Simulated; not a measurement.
# EuAsPt: parallel and opposed starts

A self-consistent run ends on one state, which hangs on the start. Several orders of EuAsPt are therefore started and their energies compared.

Program: an electronic-structure code. Level of theory: PBE with U = 6 eV on Eu f; plane-wave spin-polarised DFT, collinear, default PAW files, self-consistent single point. Results are calculated unless marked as measured.

Experimental background.

For EuPtAs, tetragonal LaPtSi-type (Pb-flux-grown single crystal, field-polarised state, 2 K), “Complex magnetic phase diagram in noncentrosymmetric EuPtAs” (2021, arxiv:2111.03879) gives, by isothermal magnetisation: moment (saturated moment per Eu, field along c above 8.2 T) 7 μB [Field-polarised saturation moment along c, not the zero-field ordered moment of the …].

Most raw output is cut from this account.

## (1) The structure

The structure is tetragonal, space group I4_1md (No. 109). Conventional cell: a = 4.232 Å, b = 4.232 Å, c = 14.946 Å, α = 90.00°, β = 90.00°, γ = 90.00°. Eu has 6 As at 3.23 to 3.28 Å and 6 Pt at 3.24 to 3.27 Å nearest. As has 3 Pt at 2.46 to 2.47 Å and 6 Eu at 3.23 to 3.28 Å nearest. Nearest to Pt lie 3 As at 2.46 to 2.47 Å and 6 Eu at 3.24 to 3.27 Å. Farther neighbours are not listed.

As a file:

```cif
data_structure
_symmetry_space_group_name_H-M 'P 1'
_symmetry_Int_Tables_number 1
_cell_length_a 8.0500
_cell_length_b 8.0500
_cell_length_c 8.0500
_cell_angle_alpha 149.523
_cell_angle_beta 149.523
_cell_angle_gamma 43.642
_cell_volume 133.82
loop_
_atom_site_label
_atom_site_type_symbol
_atom_site_fract_x
_atom_site_fract_y
_atom_site_fract_z
_atom_site_occupancy
Eu1 Eu 0.74954 0.74954 0.00000 1
Eu2 Eu 0.49954 0.99954 0.50000 1
As3 As 0.33151 0.33151 0.00000 1
As4 As 0.08151 0.58151 0.50000 1
Pt5 Pt 0.91603 0.41603 0.50000 1
Pt6 Pt 0.16603 0.16603 0.00000 1
```

## (2) Run 1 (ferro ++)

The first start has every moment pointing the same way.

Contents of input.yaml:

```yaml
crystal:
  lattice:
    - [-2.1158131556, 2.1158131556, 7.4732050028]
    - [2.1158131556, -2.1158131556, 7.4732050028]
    - [2.1158131556, 2.1158131556, -7.4732050028]
  atoms:
    - { symbol: Eu, position: [0.74953758, 0.74953758, 0.0], spin: 7.0 }
    - { symbol: Eu, position: [0.49953758, 0.99953758, 0.5], spin: 7.0 }
    - { symbol: As, position: [0.33150603, 0.33150603, 0.0] }
    - { symbol: As, position: [0.08150603, 0.58150603, 0.5] }
    - { symbol: Pt, position: [0.91603045, 0.41603045, 0.5] }
    - { symbol: Pt, position: [0.16603045, 0.16603045, 0.0] }
magnetization:
  spin_polarized: true
kpoints:
  mp_grid: { grid: [12, 12, 12] }
hamiltonian:
  xc: pbe
  hubbard: { sites: [{ species: Eu, l: f, u_eff: 6.0 }] }
scf:
  occupations: { method: fermi_dirac, width: 0.1 }
  lower_state_search: "off"
checkpoint:
  write: ground.run
  compress: false
  write_wavefunctions: false
  write_every: 100000
```

On the command line:

```console
$ dft run input.yaml --threads 4 --pin off --max-ram 8192MiB --backend cpu --events-out ev --progress --plain --runs-dir out
```

Elapsed: 1.9 min, on 4 threads of Arm Neoverse V2, shared host; peak memory 2.5 GiB; 7.1 min of CPU time.

Site moment by atom:

```tsv
atom	site moment (μB)
Eu1	6.89
Eu2	6.89
As3	-0.03
As4	-0.03
Pt5	-0.04
Pt6	-0.04
```

The run ends ferromagnetic, with moments up to 6.89 μB.

## (3) Run 2 (antiferro q=(0,1/2,0) +−+−)

Wavevectors q are in fractions of the reciprocal vectors of the first cell as typed.

Opposed moments come next; the k mesh has the same density, so that energies compare.

This order needs a doubled cell of 12 atoms.

input.yaml, the sections that differ from step 2:

```yaml
crystal:
  lattice:
    - [-2.1158131556, 2.1158131556, 7.4732050028]
    - [4.2316263112, -4.2316263112, 14.9464100056]
    - [2.1158131556, 2.1158131556, -7.4732050028]
  atoms:
    - { symbol: Eu, position: [0.74953758, 0.37476879, 0.0], spin: 7.0 }
    - { symbol: Eu, position: [0.74953758, 0.87476879, 0.0], spin: -7.0 }
    - { symbol: Eu, position: [0.49953758, 0.49976879, 0.5], spin: 7.0 }
    - { symbol: Eu, position: [0.49953758, 0.99976879, 0.5], spin: -7.0 }
    - { symbol: As, position: [0.33150603, 0.165753015, 0.0] }
    - { symbol: As, position: [0.33150603, 0.665753015, 0.0] }
    - { symbol: As, position: [0.08150603, 0.290753015, 0.5] }
    - { symbol: As, position: [0.08150603, 0.790753015, 0.5] }
    - { symbol: Pt, position: [0.91603045, 0.208015225, 0.5] }
    - { symbol: Pt, position: [0.91603045, 0.708015225, 0.5] }
    - { symbol: Pt, position: [0.16603045, 0.083015225, 0.0] }
    - { symbol: Pt, position: [0.16603045, 0.583015225, 0.0] }
kpoints:
  mp_grid: { grid: [12, 6, 12] }
# magnetization, hamiltonian, scf, checkpoint: as in step 2
```

Wall time 0.52 s (4 threads); peak memory 0.26 GiB.

The input was rejected at the start.

The program's message: “Error: checkpoint.write: ground.run already holds an earlier run's record — point checkpoint.write elsewhere, resume that run or, if it is complete, take its recorded result, or move the directory awa …”

The program's reason: checkpoint.write: ground.run already holds an earlier run's record — point checkpoint.write elsewhere, resume that run or, if it is complete, take its recorded result, or move the directory away.

## (4) Order 3, typed as antiferro q=(0,0,1/2) +−+−

This order needs a doubled cell of 12 atoms.

input.yaml, the sections that differ from step 3:

```yaml
crystal:
  lattice:
    - [-2.1158131556, 2.1158131556, 7.4732050028]
    - [2.1158131556, -2.1158131556, 7.4732050028]
    - [4.2316263112, 4.2316263112, -14.9464100056]
  atoms:
    - { symbol: Eu, position: [0.74953758, 0.74953758, 0.0], spin: 7.0 }
    - { symbol: Eu, position: [0.74953758, 0.74953758, 0.5], spin: -7.0 }
    - { symbol: Eu, position: [0.49953758, 0.99953758, 0.25], spin: 7.0 }
    - { symbol: Eu, position: [0.49953758, 0.99953758, 0.75], spin: -7.0 }
    - { symbol: As, position: [0.33150603, 0.33150603, 0.0] }
    - { symbol: As, position: [0.33150603, 0.33150603, 0.5] }
    - { symbol: As, position: [0.08150603, 0.58150603, 0.25] }
    - { symbol: As, position: [0.08150603, 0.58150603, 0.75] }
    - { symbol: Pt, position: [0.91603045, 0.41603045, 0.25] }
    - { symbol: Pt, position: [0.91603045, 0.41603045, 0.75] }
    - { symbol: Pt, position: [0.16603045, 0.16603045, 0.0] }
    - { symbol: Pt, position: [0.16603045, 0.16603045, 0.5] }
kpoints:
  mp_grid: { grid: [12, 12, 6] }
# magnetization, hamiltonian, scf, checkpoint: as in step 3
```

Wall time 9.4 s (4 threads); peak memory 3.4 GiB.

The input was rejected at the start.

The program's message: “Error: memory limit exceeded: the `cold-start seed` phase needs 9.05 GiB against the run's memory maximum of 8.00 GiB; largest carriers: wavefunctions 5.55 GiB, hubbard atomic tables 2.92 GiB, unmodel …”

The program's reason: memory limit exceeded: the `cold-start seed` phase needs 9.05 GiB against the run's memory maximum of 8.00 GiB.

## (5) Order 4, typed as antiferro +−

A self-consistent run from these starting moments shows which magnetic state they lead to.

input.yaml, the sections that differ from step 4:

```yaml
crystal:
  lattice:
    - [-2.1158131556, 2.1158131556, 7.4732050028]
    - [2.1158131556, -2.1158131556, 7.4732050028]
    - [2.1158131556, 2.1158131556, -7.4732050028]
  atoms:
    - { symbol: Eu, position: [0.74953758, 0.74953758, 0.0], spin: 7.0 }
    - { symbol: Eu, position: [0.49953758, 0.99953758, 0.5], spin: -7.0 }
    - { symbol: As, position: [0.33150603, 0.33150603, 0.0] }
    - { symbol: As, position: [0.08150603, 0.58150603, 0.5] }
    - { symbol: Pt, position: [0.91603045, 0.41603045, 0.5] }
    - { symbol: Pt, position: [0.16603045, 0.16603045, 0.0] }
kpoints:
  mp_grid: { grid: [12, 12, 12] }
# magnetization, hamiltonian, scf, checkpoint: as in step 4
```

Run time: 3.2 min. Hardware: 4 threads; peak memory 4 GiB.

The run ends antiferromagnetic, with moments up to 6.90 μB.

## (6) Start 5: antiferro q=(0,1/2,0) +−−+

This order needs a doubled cell of 12 atoms.

input.yaml, the sections that differ from step 5:

```yaml
crystal:
  lattice:
    - [-2.1158131556, 2.1158131556, 7.4732050028]
    - [4.2316263112, -4.2316263112, 14.9464100056]
    - [2.1158131556, 2.1158131556, -7.4732050028]
  atoms:
    - { symbol: Eu, position: [0.74953758, 0.37476879, 0.0], spin: 7.0 }
    - { symbol: Eu, position: [0.74953758, 0.87476879, 0.0], spin: -7.0 }
    - { symbol: Eu, position: [0.49953758, 0.49976879, 0.5], spin: -7.0 }
    - { symbol: Eu, position: [0.49953758, 0.99976879, 0.5], spin: 7.0 }
    - { symbol: As, position: [0.33150603, 0.165753015, 0.0] }
    - { symbol: As, position: [0.33150603, 0.665753015, 0.0] }
    - { symbol: As, position: [0.08150603, 0.290753015, 0.5] }
    - { symbol: As, position: [0.08150603, 0.790753015, 0.5] }
    - { symbol: Pt, position: [0.91603045, 0.208015225, 0.5] }
    - { symbol: Pt, position: [0.91603045, 0.708015225, 0.5] }
    - { symbol: Pt, position: [0.16603045, 0.083015225, 0.0] }
    - { symbol: Pt, position: [0.16603045, 0.583015225, 0.0] }
kpoints:
  mp_grid: { grid: [12, 6, 12] }
# magnetization, hamiltonian, scf, checkpoint: as in step 5
```

Wall time 9.5 s (4 threads); peak memory 3.2 GiB.

The input was rejected at the start.

The program's message: “Error: memory limit exceeded: the `cold-start seed` phase needs 8.43 GiB against the run's memory maximum of 8.00 GiB; largest carriers: wavefunctions 5.17 GiB, hubbard atomic tables 2.72 GiB, unmodel …”

The program's reason: memory limit exceeded: the `cold-start seed` phase needs 8.43 GiB against the run's memory maximum of 8.00 GiB.

## (7) Start 6: antiferro q=(1/2,1/2,1/2) +−+−

This order needs a doubled cell of 12 atoms.

input.yaml, the sections that differ from step 6:

```yaml
crystal:
  lattice:
    - [-4.2316263112, 4.2316263112, 14.9464100056]
    - [0.0, 0.0, 14.9464100056]
    - [0.0, 4.2316263112, 0.0]
  atoms:
    - { symbol: Eu, position: [0.0, 0.74953758, 0.0], spin: 7.0 }
    - { symbol: Eu, position: [0.5, 0.74953758, 0.0], spin: -7.0 }
    - { symbol: Eu, position: [0.5, 0.99953758, 0.5], spin: 7.0 }
    - { symbol: Eu, position: [0.0, 0.99953758, 0.5], spin: -7.0 }
    - { symbol: As, position: [0.0, 0.33150603, 0.0] }
    - { symbol: As, position: [0.5, 0.33150603, 0.0] }
    - { symbol: As, position: [0.5, 0.58150603, 0.5] }
    - { symbol: As, position: [0.0, 0.58150603, 0.5] }
    - { symbol: Pt, position: [0.0, 0.41603045, 0.5] }
    - { symbol: Pt, position: [0.5, 0.41603045, 0.5] }
    - { symbol: Pt, position: [0.0, 0.16603045, 0.0] }
    - { symbol: Pt, position: [0.5, 0.16603045, 0.0] }
kpoints:
  mp_grid: { grid: [6, 12, 12] }
# magnetization, hamiltonian, scf, checkpoint: as in step 6
```

Wall time 4.3 min (4 threads); peak memory 7 GiB.

Residual by cycle:

cycle, log10 residual and a bar from the least value:
```
        1        1.4 ##############################
        2        0.7 ###########################
        3       -0.1 ########################
        4       -0.6 ######################
        5       -1.5 ###################
        6       -1.7 ##################
        8       -2.6 ##############
        9       -2.9 #############
       10       -3.5 ###########
       11       -4.5 #######
       12       -5.6 ###
       13       -6.4
```

The run was cut off at its time limit.

After 13 cycles the residual stands at 4.2e-7.

## (8) Energies of the orders

Lowest of the starts tried; no proof of the ground state. Ranking, by row:

```tsv
typed order	final state	order kept	energy over the lowest (meV an atom)	energy (meV a magnetic atom)	largest moment (μB)	net moment (μB a cell)	atoms
antiferro +-	antiferromagnetic	yes	0	0	6.898	0	6
ferro ++	ferromagnetic	yes	0.043	0.129	6.894	13.97	6
```

## (9) Outcome

```json
{"lowest state found": "antiferromagnetic (typed antiferro +−)", "largest site moment in that state": "6.90 μB", "net moment a cell in that state": "0 μB", "next state": "ferromagnetic, 0.129 meV a magnetic atom higher"}
```

What this shows: Of the runs that finished, the antiferromagnetic state from the start «antiferro +−» lies lowest, with moments up to 6.90 μB, 0.13 meV a magnetic atom below the next, a ferromagnetic state. The two lowest states lie so close that the mesh, the functional or spin–orbit coupling could swap them. The moments on Eu change by no more than 1 % between the orders, so they keep their size. Not in the ranking, since the run did not finish: «antiferro q=(0,1/2,0) +−+−», «antiferro q=(0,0,1/2) +−+−», «antiferro q=(0,1/2,0) +−−+» and «antiferro q=(1/2,1/2,1/2) +−+−». These are free energies at a smearing of 0.1 eV; extrapolated to zero width the step to the next state is 0.169 meV a magnetic atom.

To bear in mind: Only free energies at a smearing of 0.1 eV are compared; with states at the Fermi level the differences shift at zero width. Only 2 distinct end states were reached, which is no proof of the ground state: further patterns and wavevectors are not in the ranking. Computed site moments are spin alone, and a bulk measurement is set against the net moment of the parallel state; measured ones hold the orbital part as well. The cell is a computed entry of a database, at its computed volume; whether it is the phase that this substance takes at low temperature was not checked, so the results belong to this structure alone. The program's own search for lower states was off in the run that this rests on. The 4f shell is half filled, so it carries no orbital moment to first order.

Calculation against experiment:

| quantity | measured | PBE with U = 6 eV on Eu f |
| --- | --- | --- |
| moment (net of the parallel state, a Eu) (μB) | 7 | 6.99 (-0.2 %) |

Measured values from arxiv:2111.03879 (2021).

**Verdict.** The moment is off by -0.2 %. No cell relaxation is part of this session.

[Logs and program files are shortened in this print: banners, set-up blocks, solver, clock and traceback lines can be left out without a mark of their own.]

[Logs are printed without paths, hosts, clocks, repeated set-up lines and the standing remarks that a program may print on its own settings, such as how far it seeks lower states.]

[Hosts, paths, dates, database ids (printed as entryN), source tags and the programs' standing remarks are cut or masked in the printed files.]

[Where a cell is said to come from a database of computed structures, the database is the Materials Project.]
